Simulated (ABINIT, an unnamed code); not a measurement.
An input for ABINIT 10.8.3 (MgF2 (Sellaite)):

```
acell 3*1.0 Angstrom
rprim 
  4.625000000000 0.000000000000 0.000000000000
  0.000000000000 4.625000000000 0.000000000000
  0.000000000000 0.000000000000 3.052000000000
ntypat 2
znucl 12 9
natom 6
typat 1 1 2 2 2 2
xred 
  0.000000000000 0.000000000000 0.000000000000
  0.500000000000 0.500000000000 0.500000000000
  0.303000000000 0.303000000000 0.000000000000
  0.197000000000 0.803000000000 0.500000000000
  0.697000000000 0.697000000000 0.000000000000
  0.803000000000 0.197000000000 0.500000000000
pp_dirpath "pseudos"
pseudos "Mg.upf, F.upf"
ecut 38
ngkpt 2 2 4
nshiftk 1
shiftk 0 0 0
kptopt 1
chksymbreak 0
iscf -2
irdden 1
istwfk *1
nband 113
nbdbuf 10
tolwfr 1e-09
nstep 60
prtvol 0
indata_prefix "in"
outdata_prefix "out"
tmpdata_prefix "tmp"
```

```sh
OMP_NUM_THREADS=1 mpirun -n 4 abinit run.abi > log
```

How long will it take on 4 MPI ranks of Arm Neoverse V1, shared host, and how much memory?

It took 41 s; on shared hardware allow 20 s to 82 s. Peak host memory was 0.35 GiB.

[Paths, hosts, dates, memory and timing lines, banners, echoed tables and standing remarks are left out of the program output.]

[Logs are printed without paths, hosts, clocks, repeated set-up lines and the standing remarks that a program may print on its own settings, such as how far it seeks lower states.]

[Runs of the session that timed out or met a known fault of the program may be left out.]

[Hosts, paths, dates, database ids (printed as entryN), source tags and the programs' standing remarks are cut or masked in the printed files.]

[G0W0 gaps are taken among the corrected bands and points alone; a level outside them can change the order at an edge.]

[Where the unnamed code stands beside ABINIT at settings called matched, ABINIT's density can come from a denser mesh and the files from another edition; pairs whose starting gaps differed by over 0.03 eV were left out, so agreement reads better than it is.]
